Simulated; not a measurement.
**Charge state 0 of H_i (antibonding, by P) in BP (F-43m)**

How does the lattice of BP (F-43m) respond to H_i (antibonding, by P) at charge 0, and which states lie at the filling edge? The model is a cell of 54 host atoms with 1 H put in.

Main program and level: unnamed code; plane-wave PAW DFT, r2SCAN; relaxation and single points of a defect supercell.

### 1. The starting structure

The cell holds 55 atoms: 27 B, 27 P and 1 H. Its edges and angles: a = 9.479 Å, b = 9.479 Å, c = 9.479 Å, α = 60.0°, β = 60.0°, γ = 60.0°. It derives from BP (space group F-43m). Nearest the centre at fractional (0.189, 0.523, 0.523): H55 at 0.00 Å, P10 at 1.41 Å, B17 at 1.98 Å, B33 at 1.98 Å, B29 at 1.98 Å, P46 at 2.17 Å, P4 at 2.17 Å, P8 at 2.17 Å.

Structure file:

```xyz
55
Lattice="0.0000 6.7025 6.7025 6.7025 0.0000 6.7025 6.7025 6.7025 0.0000" Properties=species:S:1:pos:R:3 pbc="T T T"
B     0.0000    0.0000    0.0000
P     3.3512    3.3512    3.3512
B     2.2342    2.2342    0.0000
P     5.5854    5.5854    3.3512
B     4.4683    4.4683    0.0000
P     7.8196    7.8196    3.3512
B     2.2342    0.0000    2.2342
P     5.5854    3.3512    5.5854
B     4.4683    2.2342    2.2342
P     7.8196    5.5854    5.5854
B     6.7025    4.4683    2.2342
P    10.0537    7.8196    5.5854
B     4.4683    0.0000    4.4683
P     7.8196    3.3512    7.8196
B     6.7025    2.2342    4.4683
P    10.0537    5.5854    7.8196
B     8.9367    4.4683    4.4683
P    12.2879    7.8196    7.8196
B     0.0000    2.2342    2.2342
P     3.3512    5.5854    5.5854
B     2.2342    4.4683    2.2342
P     5.5854    7.8196    5.5854
B     4.4683    6.7025    2.2342
P     7.8196   10.0537    5.5854
B     2.2342    2.2342    4.4683
P     5.5854    5.5854    7.8196
B     4.4683    4.4683    4.4683
P     7.8196    7.8196    7.8196
B     6.7025    6.7025    4.4683
P    10.0537   10.0537    7.8196
B     4.4683    2.2342    6.7025
P     7.8196    5.5854   10.0537
B     6.7025    4.4683    6.7025
P    10.0537    7.8196   10.0537
B     8.9367    6.7025    6.7025
P    12.2879   10.0537   10.0537
B     0.0000    4.4683    4.4683
P     3.3512    7.8196    7.8196
B     2.2342    6.7025    4.4683
P     5.5854   10.0537    7.8196
B     4.4683    8.9367    4.4683
P     7.8196   12.2879    7.8196
B     2.2342    4.4683    6.7025
P     5.5854    7.8196   10.0537
B     4.4683    6.7025    6.7025
P     7.8196   10.0537   10.0537
B     6.7025    8.9367    6.7025
P    10.0537   12.2879   10.0537
B     4.4683    4.4683    8.9367
P     7.8196    7.8196   12.2879
B     6.7025    6.7025    8.9367
P    10.0537   10.0537   12.2879
B     8.9367    8.9367    8.9367
P    12.2879   12.2879   12.2879
H     7.0056    4.7714    4.7714
```

Screening for the image-charge correction: ε∞ = 9.31, ε0 = 9.42, computed on the host (DFPT, PBEsol, on the r2SCAN cell), and a cell off the functional's own equilibrium shifts the ionic part.

The relaxed host is scaled by −1.5 % along all axes; the dielectric constants are those of the unstrained host.

The cell's shortest repeat is 9.5 Å.

Spin is on, and the cell's moment is fixed at 1 μB.

### 2. Relaxing the atoms, r2SCAN

Each atom starts 0.05 Å or so off its site in a random direction: a symmetric start keeps its symmetry, and would miss off-centre moves and Jahn–Teller distortions. Forces are taken on a 2×2×2 shifted mesh. The electron count is odd, so at least one spin is unpaired; this run locks the moment at 1 μB.

q0_M1.relax/input.yaml

```yaml
crystal:
  lattice:
    - [0.0, 2.23416263, 2.23416263]
    - [2.23416263, 0.0, 2.23416263]
    - [2.23416263, 2.23416263, 0.0]
  atoms:
    - { symbol: B, position: [0.0, 0.0, 0.0] }
    - { symbol: P, position: [0.75, 0.75, 0.75] }
  supercell: [3, 3, 3]
  defects:
    - { interstitial: { symbol: H, position: [0.189277, 0.522611, 0.522611] } }
basis:
  ecutwfc: 500
  xc_grid: 2
hamiltonian:
  xc: r2scan
  pseudopotentials: { kind: paw, paw: { folder: soft_1 } }
kpoints:
  mp_grid: { grid: [2, 2, 2], shift: [0.5, 0.5, 0.5] }
magnetization:
  spin_polarized: true
  initial_magnetization: 1
  spin_locking: { lock_magnetization: hard }
scf:
  occupations: { method: fixed }
  max_iter: 60
output:
  forces: true
  charged_corrections: { epsilon: 9.31, static_epsilon: 9.42 }
relax:
  f_tol: 0.02
  max_steps: 80
  random_displacement: { amplitude: 0.05, seed: 8180 }
checkpoint:
  write: "../q0_M1.relax.run"
  compress: false
  write_wavefunctions: true
  write_every: 100000
```

Launch:

```console
dft run input.yaml --threads 4 --pin off --max-ram 7536MiB --backend cpu --events-out ev --progress --plain --runs-dir out
```

Numbers of over 12 decimals in the logs are rounded to 6 here.

Output:

```text
[... repeated set-up lines and file paths are left out, and long positions are rounded to six places ...]
Warning: This run holds its total moment fixed (magnetization.spin_locking.lock_magnetization: hard) and mixes its density by anderson or broyden (scf.mixing.algorithm, typed or taken by auto). [...]
Engine: dft, x86_64-unknown-linux-gnu
Pseudopotentials: kind: paw
Pseudopotential: B, paw, valence charge 3, recommended cutoff 500 eV (meta_gga), soft_1/B.paw
Pseudopotential: P, paw, valence charge 5, recommended cutoff 500 eV (meta_gga), soft_1/P.paw
Pseudopotential: H, paw, valence charge 1, recommended cutoff 500 eV (meta_gga), soft_1/H.paw
Functional definition: r2SCAN
  parameter k0 = 0.174
  parameter k1 = 0.065
  parameter a1 = 4.9479
  exchange = r2scan_x(k0 = k0, k1 = k1, a1 = a1)
  correlation = r2scan_c
Crystal: 55 atoms, lattice volume = 602.196 Å³
Basis set: ecut = 500 eV, 15353 PW (Γ), exchange–correlation on 144×144×144 points (8 copies of the dense FFT grid, shifted against one another)
Bands: 164, of which v1, the nominal top of the filled ones, is band 109 counted from 1 (108 counted from 0)
Symmetry: 1 space group operations
k-points: 4 of 8 (time reversal used)
Non-local potential: B, projectors of the file, l = 0: 2, l = 1: 2, l = 2: 1
Non-local potential: P, projectors of the file, l = 0: 2, l = 1: 2, l = 2: 1
Non-local potential: H, projectors of the file, l = 0: 2, l = 1: 1
PAW form: soft (Blöchl's): semilocal exchange-correlation on the pseudo side does not see the compensation charge
PAW frozen core: B, regenerated for the run's functional (the file was generated under x = pbe(κ = 0.804, μ = 0.219515), c = pbe(β = 0.066725))
PAW frozen core: P, regenerated for the run's functional (the file was generated under x = pbe(κ = 0.804, μ = 0.219515), c = pbe(β = 0.066725))
PAW one-centre angular grid: B, 302 points (default); XC on 223 of its mesh's 2233 points in the sphere
PAW one-centre angular grid: P, 302 points (default); XC on 160 Gauss nodes
PAW one-centre angular grid: H, 302 points (default); XC on 160 Gauss nodes
Initial density: superposition of atomic densities (chi_scale 0.1, normalization cell)
Starting moments: Σ|m| = 1 μB on 55 of 55 sites
Initial wavefunctions: pseudopotential atomic-orbital guess
Functional: x = r2scan, c = r2scan; τ floored in thin density (d = 2e-4 eV/Å³)
SCF iter   1: F=—  HF=-24772.149977 eV  |F-HF|=—  |Δ(HF+E_count)|=         —  Δρ=4.67e-2 (↑4.67e-2 ↓4.59e-2)  dr2=5.45e1  dr2_τ=1.64e0  dr2_m=8.61e-2  M=1.000 μB ∫|m|=1.003 μB  β_m=1.20  ethr=3.10e-3  ⟨swp⟩=5.8  Hψ=4702  notcnv=0  defer=402
preconditioner: auto → Resta (q_TF=auto, 2.302 Å⁻¹)  ε∞=4.4  [insulator: Δε(μ)=0.407 eV  Ē_g=12.027 eV  n_scr=136 (ndim 8)  ℏωp=22.3 eV  f_vac=0.000  ε∞_Penn≈4.4]
spin=Collinear: Resta preconditioning applied to the charge; magnetization (m = ρ↑ − ρ↓) channel mixes plain (no charge-response kernel on spin).
SCF iter   2: F=—  HF=-24764.953279 eV  |F-HF|=—  |Δ(HF+E_count)|=    7.20e0  Δρ=3.20e-2 (↑3.20e-2 ↓3.18e-2)  dr2=2.47e1  dr2_τ=5.55e-2  dr2_m=3.36e-3  M=1.000 μB ∫|m|=1.109 μB  β_m=1.20  ethr=3.10e-3  ⟨swp⟩=2.5  Hψ=2287  notcnv=0  defer=407  κ⁻¹=1.0e0(r=1)
SCF iter   3: F=—  HF=-24761.043818 eV  |F-HF|=—  |Δ(HF+E_count)|=    3.91e0  Δρ=1.11e-2 (↑1.09e-2 ↓1.11e-2)  dr2=2.68e0  dr2_τ=1.12e-2  dr2_m=4.21e-3  M=1.000 μB ∫|m|=1.213 μB  β_m=1.20  ethr=3.10e-3  ⟨swp⟩=2.6  Hψ=1859  notcnv=0  defer=410  κ⁻¹=6.6e-2(r=2)
SCF iter   4: F=—  HF=-24760.966172 eV  |F-HF|=—  |Δ(HF+E_count)|=   7.76e-2  Δρ=5.38e-3 (↑5.38e-3 ↓5.38e-3)  dr2=7.08e-1  dr2_τ=2.17e-3  dr2_m=4.91e-4  M=1.000 μB ∫|m|=1.169 μB  β_m=1.20  ethr=1.24e-3  ⟨swp⟩=3.5  Hψ=1824  notcnv=0  defer=428  κ⁻¹=6.2e-3(r=3)
SCF iter   5: F=—  HF=-24760.927847 eV  |F-HF|=—  |Δ(HF+E_count)|=   3.83e-2  Δρ=1.12e-3 (↑1.09e-3 ↓1.12e-3)  dr2=1.24e-2  dr2_τ=5.24e-4  dr2_m=1.82e-3  M=1.000 μB ∫|m|=1.115 μB  β_m=1.20  ethr=3.26e-4  ⟨swp⟩=2.9  Hψ=2019  notcnv=0  defer=428  κ⁻¹=2.0e-4(r=4)
SCF iter   6: F=—  HF=-24760.937886 eV  |F-HF|=—  |Δ(HF+E_count)|=   1.00e-2  Δρ=7.10e-4 (↑7.10e-4 ↓7.01e-4)  dr2=5.23e-3  dr2_τ=1.92e-4  dr2_m=3.91e-5  M=1.000 μB ∫|m|=1.146 μB  β_m=1.20  ethr=5.72e-6  ⟨swp⟩=3.5  Hψ=1844  notcnv=0  defer=428  κ⁻¹=8.7e-5(r=5)
SCF iter   7: F=—  HF=-24760.940001 eV  |F-HF|=—  |Δ(HF+E_count)|=   2.12e-3  Δρ=3.89e-4 (↑3.89e-4 ↓3.87e-4)  dr2=1.54e-3  dr2_τ=5.56e-5  dr2_m=2.62e-5  M=1.000 μB ∫|m|=1.150 μB  β_m=1.20  ethr=2.41e-6  ⟨swp⟩=2.4  Hψ=1550  notcnv=0  defer=428  κ⁻¹=3.3e-5(r=6)
SCF iter   8: F=—  HF=-24760.941361 eV  |F-HF|=—  |Δ(HF+E_count)|=   1.36e-3  Δρ=4.90e-5 (↑4.04e-5 ↓4.90e-5)  dr2=3.76e-5  dr2_τ=9.47e-7  dr2_m=2.42e-6  M=1.000 μB ∫|m|=1.147 μB  β_m=1.20  ethr=7.09e-7  ⟨swp⟩=2.0  Hψ=1821  notcnv=0  defer=428  κ⁻¹=1.3e-6(r=7)
SCF iter   9: F=—  HF=-24760.941355 eV  |F-HF|=—  |Δ(HF+E_count)|=   6.20e-6  Δρ=2.44e-5 (↑2.44e-5 ↓2.39e-5)  dr2=1.20e-5  dr2_τ=5.55e-7  dr2_m=1.02e-7  M=1.000 μB ∫|m|=1.146 μB  β_m=1.20  ethr=4.61e-9  ⟨swp⟩=5.0  Hψ=3901  notcnv=0  κ⁻¹=3.7e-7(r=8)
SCF iter  10: F=—  HF=-24760.941343 eV  |F-HF|=—  |Δ(HF+E_count)|=   1.20e-5  Δρ=9.03e-6 (↑9.03e-6 ↓8.87e-6)  dr2=8.52e-7  dr2_τ=1.28e-7  dr2_m=9.32e-8  M=1.000 μB ∫|m|=1.145 μB  β_m=1.20  ethr=4.61e-9  ⟨swp⟩=4.4  Hψ=3614  notcnv=0  κ⁻¹=7.6e-8(r=8)
SCF iter  11: F=-24760.941341 eV  HF=-24760.941341 eV  |F-HF|=3.28e-7  |Δ(HF+E_count)|=   1.08e-6  Δρ=4.44e-6 (↑4.44e-6 ↓4.29e-6)  dr2=2.19e-7  dr2_τ=4.13e-8  dr2_m=5.01e-9  M=1.000 μB ∫|m|=1.145 μB  ethr=3.92e-10  ⟨swp⟩=3.0  Hψ=3080  notcnv=0
SCF 1 converged in 11 iterations: F = -24760.941341 eV  dr2 = 2.19e-7
  greatest PAW one-centre occupation: 0.769 electrons in one spin orbital (limit 2), on the P atom at site 7 (counted from 0), in its partial waves of l = 0
relax step   1: F+E_penalty+E_count = -24760.94134112 eV  Δ(F+E_penalty+E_count) = +0.000e0 eV  max|allowed force component| = 2.070e0 eV/Å  Δτ_max = 0.0000 Å  (11 SCF iters, dr2 threshold 1.00e-5 eV, accepted)
[... the SCF cycles and remarks between the steps are left out from here to the last step ...]
relax step   2: F+E_penalty+E_count = -24762.28448332 eV  Δ(F+E_penalty+E_count) = -1.343e0 eV  max|allowed force component| = 1.081e0 eV/Å  Δτ_max = 0.1241 Å  (7 SCF iters, dr2 threshold 1.00e-4 eV, accepted)
relax step   3: F+E_penalty+E_count = -24762.72464052 eV  Δ(F+E_penalty+E_count) = -4.402e-1 eV  max|allowed force component| = 1.697e-1 eV/Å  Δτ_max = 0.2000 Å  (7 SCF iters, dr2 threshold 7.30e-5 eV, accepted)
relax step   4: F+E_penalty+E_count = -24762.75034585 eV  Δ(F+E_penalty+E_count) = -2.571e-2 eV  max|allowed force component| = 3.329e-2 eV/Å  Δτ_max = 0.2000 Å  (9 SCF iters, dr2 threshold 1.80e-6 eV, accepted)
relax step   5: F+E_penalty+E_count = -24762.74987653 eV  Δ(F+E_penalty+E_count) = +4.693e-4 eV  max|allowed force component| = 3.595e-2 eV/Å  Δτ_max = 0.0016 Å  (7 SCF iters, rejected (line search))
relax step   6: F+E_penalty+E_count = -24762.75051171 eV  Δ(F+E_penalty+E_count) = -1.659e-4 eV  max|allowed force component| = 1.992e-2 eV/Å  Δτ_max = 0.0008 Å  (7 SCF iters, accepted)
relax step   7: F+E_penalty+E_count = -24762.75030517 eV  Δ(F+E_penalty+E_count) = +2.065e-4 eV  max|allowed force component| = 3.617e-2 eV/Å  Δτ_max = 0.0486 Å  (8 SCF iters, rejected (line search))
SCF iter   1: F=—  HF=-24762.748596 eV  |F-HF|=—  |Δ(HF+E_count)|=         —  Δρ=5.41e-4 (↑5.41e-4 ↓2.71e-4)  dr2=1.13e-3  dr2_τ=7.88e-5  dr2_m=6.38e-4  M=1.000 μB ∫|m|=1.167 μB  β_m=1.20  ethr=4.84e-6  ⟨swp⟩=5.5  Hψ=2679  notcnv=0  defer=427
SCF iter   2: F=—  HF=-24762.750664 eV  |F-HF|=—  |Δ(HF+E_count)|=   2.07e-3  Δρ=2.05e-4 (↑2.05e-4 ↓1.77e-4)  dr2=5.48e-4  dr2_τ=1.37e-6  dr2_m=9.76e-6  M=1.000 μB ∫|m|=1.167 μB  β_m=1.20  ethr=5.22e-7  ⟨swp⟩=3.0  Hψ=2263  notcnv=0  defer=427  κ⁻¹=1.0e0(r=1)
SCF iter   3: F=—  HF=-24762.750794 eV  |F-HF|=—  |Δ(HF+E_count)|=   1.30e-4  Δρ=1.29e-4 (↑1.25e-4 ↓1.29e-4)  dr2=2.43e-4  dr2_τ=5.91e-7  dr2_m=8.33e-7  M=1.000 μB ∫|m|=1.167 μB  β_m=1.20  ethr=2.52e-7  ⟨swp⟩=2.0  Hψ=1724  notcnv=0  defer=427  κ⁻¹=8.6e-2(r=2)
SCF iter   4: F=—  HF=-24762.750882 eV  |F-HF|=—  |Δ(HF+E_count)|=   8.89e-5  Δρ=4.98e-5 (↑2.64e-5 ↓4.98e-5)  dr2=2.03e-5  dr2_τ=9.88e-8  dr2_m=1.89e-6  M=1.000 μB ∫|m|=1.167 μB  β_m=1.20  ethr=1.12e-7  ⟨swp⟩=2.0  Hψ=1802  notcnv=0  defer=427  κ⁻¹=1.8e-2(r=3)
SCF iter   5: F=—  HF=-24762.750739 eV  |F-HF|=—  |Δ(HF+E_count)|=   1.44e-4  Δρ=1.55e-5 (↑1.06e-5 ↓1.55e-5)  dr2=3.63e-6  dr2_τ=1.50e-8  dr2_m=8.50e-8  M=1.000 μB ∫|m|=1.167 μB  β_m=1.20  ethr=9.37e-9  ⟨swp⟩=2.6  Hψ=1910  notcnv=0  defer=427  κ⁻¹=3.1e-3(r=4)
SCF iter   6: F=—  HF=-24762.750742 eV  |F-HF|=—  |Δ(HF+E_count)|=   2.98e-6  Δρ=7.58e-6 (↑7.58e-6 ↓6.35e-6)  dr2=8.91e-7  dr2_τ=6.56e-9  dr2_m=1.05e-8  M=1.000 μB ∫|m|=1.167 μB  β_m=1.20  ethr=1.67e-9  ⟨swp⟩=2.5  Hψ=1806  notcnv=0  defer=427  κ⁻¹=6.5e-4(r=5)
SCF iter   7: F=—  HF=-24762.750742 eV  |F-HF|=—  |Δ(HF+E_count)|=   3.36e-7  Δρ=2.97e-6 (↑2.97e-6 ↓2.62e-6)  dr2=9.89e-8  dr2_τ=9.84e-10  dr2_m=3.07e-9  M=1.000 μB ∫|m|=1.167 μB  β_m=1.20  ethr=4.61e-11  ⟨swp⟩=3.0  Hψ=4388  notcnv=0  κ⁻¹=5.7e-5(r=6)
SCF iter   8: F=-24762.750742 eV  HF=-24762.750742 eV  |F-HF|=2.75e-8  |Δ(HF+E_count)|=   1.11e-7  Δρ=1.48e-6 (↑1.35e-6 ↓1.48e-6)  dr2=2.59e-8  dr2_τ=2.55e-10  dr2_m=3.08e-10  M=1.000 μB ∫|m|=1.167 μB  ethr=4.56e-11  ⟨swp⟩=4.0  Hψ=3551  notcnv=0
SCF 8 converged in 8 iterations: F = -24762.750742 eV  dr2 = 2.59e-8
relax step   8: F+E_penalty+E_count = -24762.75074229 eV  Δ(F+E_penalty+E_count) = -2.306e-4 eV  max|allowed force component| = 7.030e-3 eV/Å  Δτ_max = 0.0192 Å  (8 SCF iters, accepted)
NSCF: frozen V_eff on 4 k-points
the band table was solved once a step of the walk had ended and its energy, with any forces and stress, was formed, with the checks that follow a solve (7668 applications of the Hamiltonian). They found nothing against the state; [...]
iter 1 solved again at ethr=1.19e-11 eV; its pass at ethr=3.10e-3 eV (dr2=2.59e-8 eV) is discarded
SCF iter   1: F=—  HF=-24762.750742 eV  |F-HF|=—  |Δ(HF+E_count)|=         —  Δρ=1.48e-6 (↑1.35e-6 ↓1.48e-6)  dr2=2.59e-8  dr2_τ=2.55e-10  dr2_m=3.07e-10  M=1.000 μB ∫|m|=1.167 μB  β_m=1.20  ethr=1.19e-11  ⟨swp⟩=1.0  Hψ=3656  notcnv=0
SCF iter   2: F=-24762.750742 eV  HF=-24762.750742 eV  |F-HF|=1.70e-8  |Δ(HF+E_count)|=   1.53e-8  Δρ=1.07e-6 (↑1.03e-6 ↓1.07e-6)  dr2=1.37e-8  dr2_τ=1.30e-10  dr2_m=1.70e-11  M=1.000 μB ∫|m|=1.167 μB  ethr=1.19e-11  ⟨swp⟩=3.0  Hψ=2479  notcnv=0
SCF 9 converged in 2 iterations: F = -24762.750742 eV  dr2 = 1.37e-8
NSCF: frozen V_eff on 4 k-points
the band table was solved once a step of the walk had ended and its energy, with any forces and stress, was formed, with the checks that follow a solve (4857 applications of the Hamiltonian). They found nothing against the state; [...]
SCF converged after 2 iterations
Stability not checked: this state was not tested for a lower state beside it, because the mixer in use, unlike msr1, does not test its closes by its own steps (another_mixer; see scf.mixing.algorithm and scf.lower_state_search)
Magnetization: 1.0000 μB (109.0000 up, 108.0000 down)
Absolute magnetization: 1.1694 μB (∫|ρ↑−ρ↓|, with the PAW one-centre terms)
Spin contamination: 0.0068 ħ² per cell (⟨S²⟩ above its minimum at these occupations)
Per-site moments (μB) at R_I (Å): [(0.00132709, 0.797290), (0.00173589, 0.795914), (0.00269185, 0.798167), [... 52 left out ...]
Free energy (F): -24762.750742 eV
Harris-Foulkes:  -24762.750742 eV  (|F-HF|=1.70e-8)
Internal energy: -24762.750742 eV  (E = F + TS)
E sigma→0 (E₀):  -24762.750742 eV
Fermi energy:    9.652002 (↑ 9.628278, ↓ 9.652002) eV
--- Per-component energies (eV) ---
  E_band       = 618.073798
  E_kinetic    = 3342.451849
  E_local      = -1539.289535  (includes V_loc(G=0)·N_el)
  E_nonlocal   = 1055.146337
  E_hartree    = 446.803352
  E_xc         = -2773.714422
  E_vxc        = -2989.814432  (∫ρ·V_xc dr)
  E_paw        = -17435.716316  (= ΣΔE_a)
  E_vpaw       = -279.773152  (= ΣTr[D̂ρ^β])
  E_aug_tail   = -0.000056  (compensation charges beyond the density's cutoff)
  E_vtau       = 135.746063  (kinetic-family band-sum trace: ∫τ·v_τ [+ j·A + Jᵃ·Aᵃ] dr)
  E_ewald      = -7855.481271
  E_core_change = -2.950681  (= ΣΔE_core)
  E_smearing   = -0.000000  (= −TS)
  E_closure    = 0.000000  (closes the sum)
  Σ components = -24762.750742   (vs F -24762.750742, Δ=0.00e0)
--- Forces (eV/Å), atoms counted from 1 ---
  atom   1  B      0.00083995    -0.00166017    -0.00102159
  atom   2  P     -0.00016928    -0.00174956    -0.00201791
  [... 1 atom left out ...]
  atom   4  P     -0.00174909     0.00110804     0.00032825
  [... 3 atoms left out ...]
  atom   8  P     -0.00132549    -0.00165366     0.00058527
  [... 1 atom left out ...]
  atom  10  P      0.00648556     0.00484741     0.00699445
  atom  11  B     -0.00082209    -0.00083351    -0.00158264
  [... 3 atoms left out ...]
  atom  15  B      0.00065906    -0.00072148     0.00075421
  [... 1 atom left out ...]
  atom  17  B     -0.00220717     0.00067141     0.00135103
  [... 11 atoms left out ...]
  atom  29  B      0.00087267    -0.00089621     0.00118004
  [... 3 atoms left out ...]
  atom  33  B      0.00197006     0.00107850    -0.00188687
  [... 12 atoms left out ...]
  atom  46  P      0.00114527    -0.00018291    -0.00006366
  [... 8 atoms left out ...]
  atom  55  H      0.00002025    -0.00049301    -0.00044528
  max |Σ_I F_I| component: 5.27e-3 eV/Å
--- Band table (eV; the first three rows and the last of 8) ---
  k-point 0 ↑: bands = ["-6.7675", "-5.7053", "-5.1356", "-4.9416", [... 156 left out ...] "16.4504", "16.4505", "17.1534", "17.6140"]
  k-point 1 ↑: bands = ["-6.4190", "-6.0437", "-5.6803", "-5.3617", [... 156 left out ...] "16.4284", "16.5603", "16.6011", "16.6839"]
  [... further k-points left out ...]
--- Relaxed structure (8 steps of the walk, 6 accepted, 0 SCFs on fresh bases) ---
  F+E_penalty+E_count = -24762.75074229 eV   max|allowed force component| = 7.030e-3 eV/Å
  atoms:
    - { symbol: B, position: [0.000629, -0.000271, 0.000826] }
    - { symbol: P, position: [0.250613, 0.249502, 0.250605] }
    [... 1 atom left out ...]
    - { symbol: P, position: [0.250711, 0.249266, 0.584328] }
    [... 3 atoms left out ...]
    - { symbol: P, position: [0.250721, 0.583222, 0.250372] }
    [... 1 atom left out ...]
    - { symbol: P, position: [0.250573, 0.583061, 0.584185] }
    - { symbol: B, position: [-0.000638, 0.331876, 0.668796] }
    [... 3 atoms left out ...]
    - { symbol: B, position: [-0.000635, 0.667691, 0.332971] }
    [... 1 atom left out ...]
    - { symbol: B, position: [-0.000879, 0.667788, 0.668900] }
    [... 11 atoms left out ...]
    - { symbol: B, position: [0.335293, 0.331616, 0.668904] }
    [... 3 atoms left out ...]
    - { symbol: B, position: [0.335299, 0.667790, 0.332728] }
    [... 12 atoms left out ...]
    - { symbol: P, position: [0.916753, 0.583224, 0.584324] }
    [... 8 atoms left out ...]
    - { symbol: H, position: [0.168015, 0.500336, 0.501452] }
```

The job ended after 2.4 min (4 threads of AMD EPYC 9R45, shared host; peak memory 3.5 GiB).

Step by step:

```
step  energy less that of the first step (eV)  largest force component (eV/Å)
   1                                   0.0000                          2.0701
   2                                  -1.3431                          1.0806
   3                                  -1.7833                          0.1697
   4                                  -1.8090                          0.0333
   5                                  -1.8085                          0.0360
   6                                  -1.8092                          0.0199
   7                                  -1.8090                          0.0362
   8                                  -1.8094                          0.0070
```

Relaxation steps 5, 7 were tried and not accepted.

The atoms that moved most (Å, from the sites as typed, ahead of the random displacement, the mean shift of all atoms taken out):

```
atom      dx      dy      dz  length
 H55  -0.290  -0.288  -0.288   0.500
 B29   0.005   0.024   0.005   0.025
 B33   0.005   0.005   0.024   0.025
 B17   0.024   0.005   0.005   0.025
 B35   0.010   0.010   0.010   0.018
 B27  -0.011   0.006   0.006   0.014
 B15   0.006  -0.011   0.006   0.014
 B11   0.006   0.006  -0.011   0.014
```

The largest force component ends at 0.0070 eV/Å, within the tolerance of 0.02 eV/Å. The energy fell by 1.81 eV, counted from the randomly displaced start.

Neighbours of H55 at the end:

```
atom  distance (Å)
 P10         1.919
  P4         1.943
  P8         1.943
 P46         1.945
 B29         2.244
 B33         2.244
 B17         2.245
 B27         2.259
 B11         2.260
 B15         2.260
```

(Part 1 of 2 ends here.)

[Logs are printed without paths, hosts, clocks, repeated set-up lines and the standing remarks that a program may print on its own settings, such as how far it seeks lower states.]

[Hosts, paths, dates, database ids (printed as entryN), source tags and the programs' standing remarks are cut or masked in the printed files.]

[A defect's name tells the site on which it was built; relaxed atoms can leave that site.]

[For some hosts the program warned that the k-mesh of the response run may be too coarse for force constants and the static dielectric constant; such warnings are not shown here.]
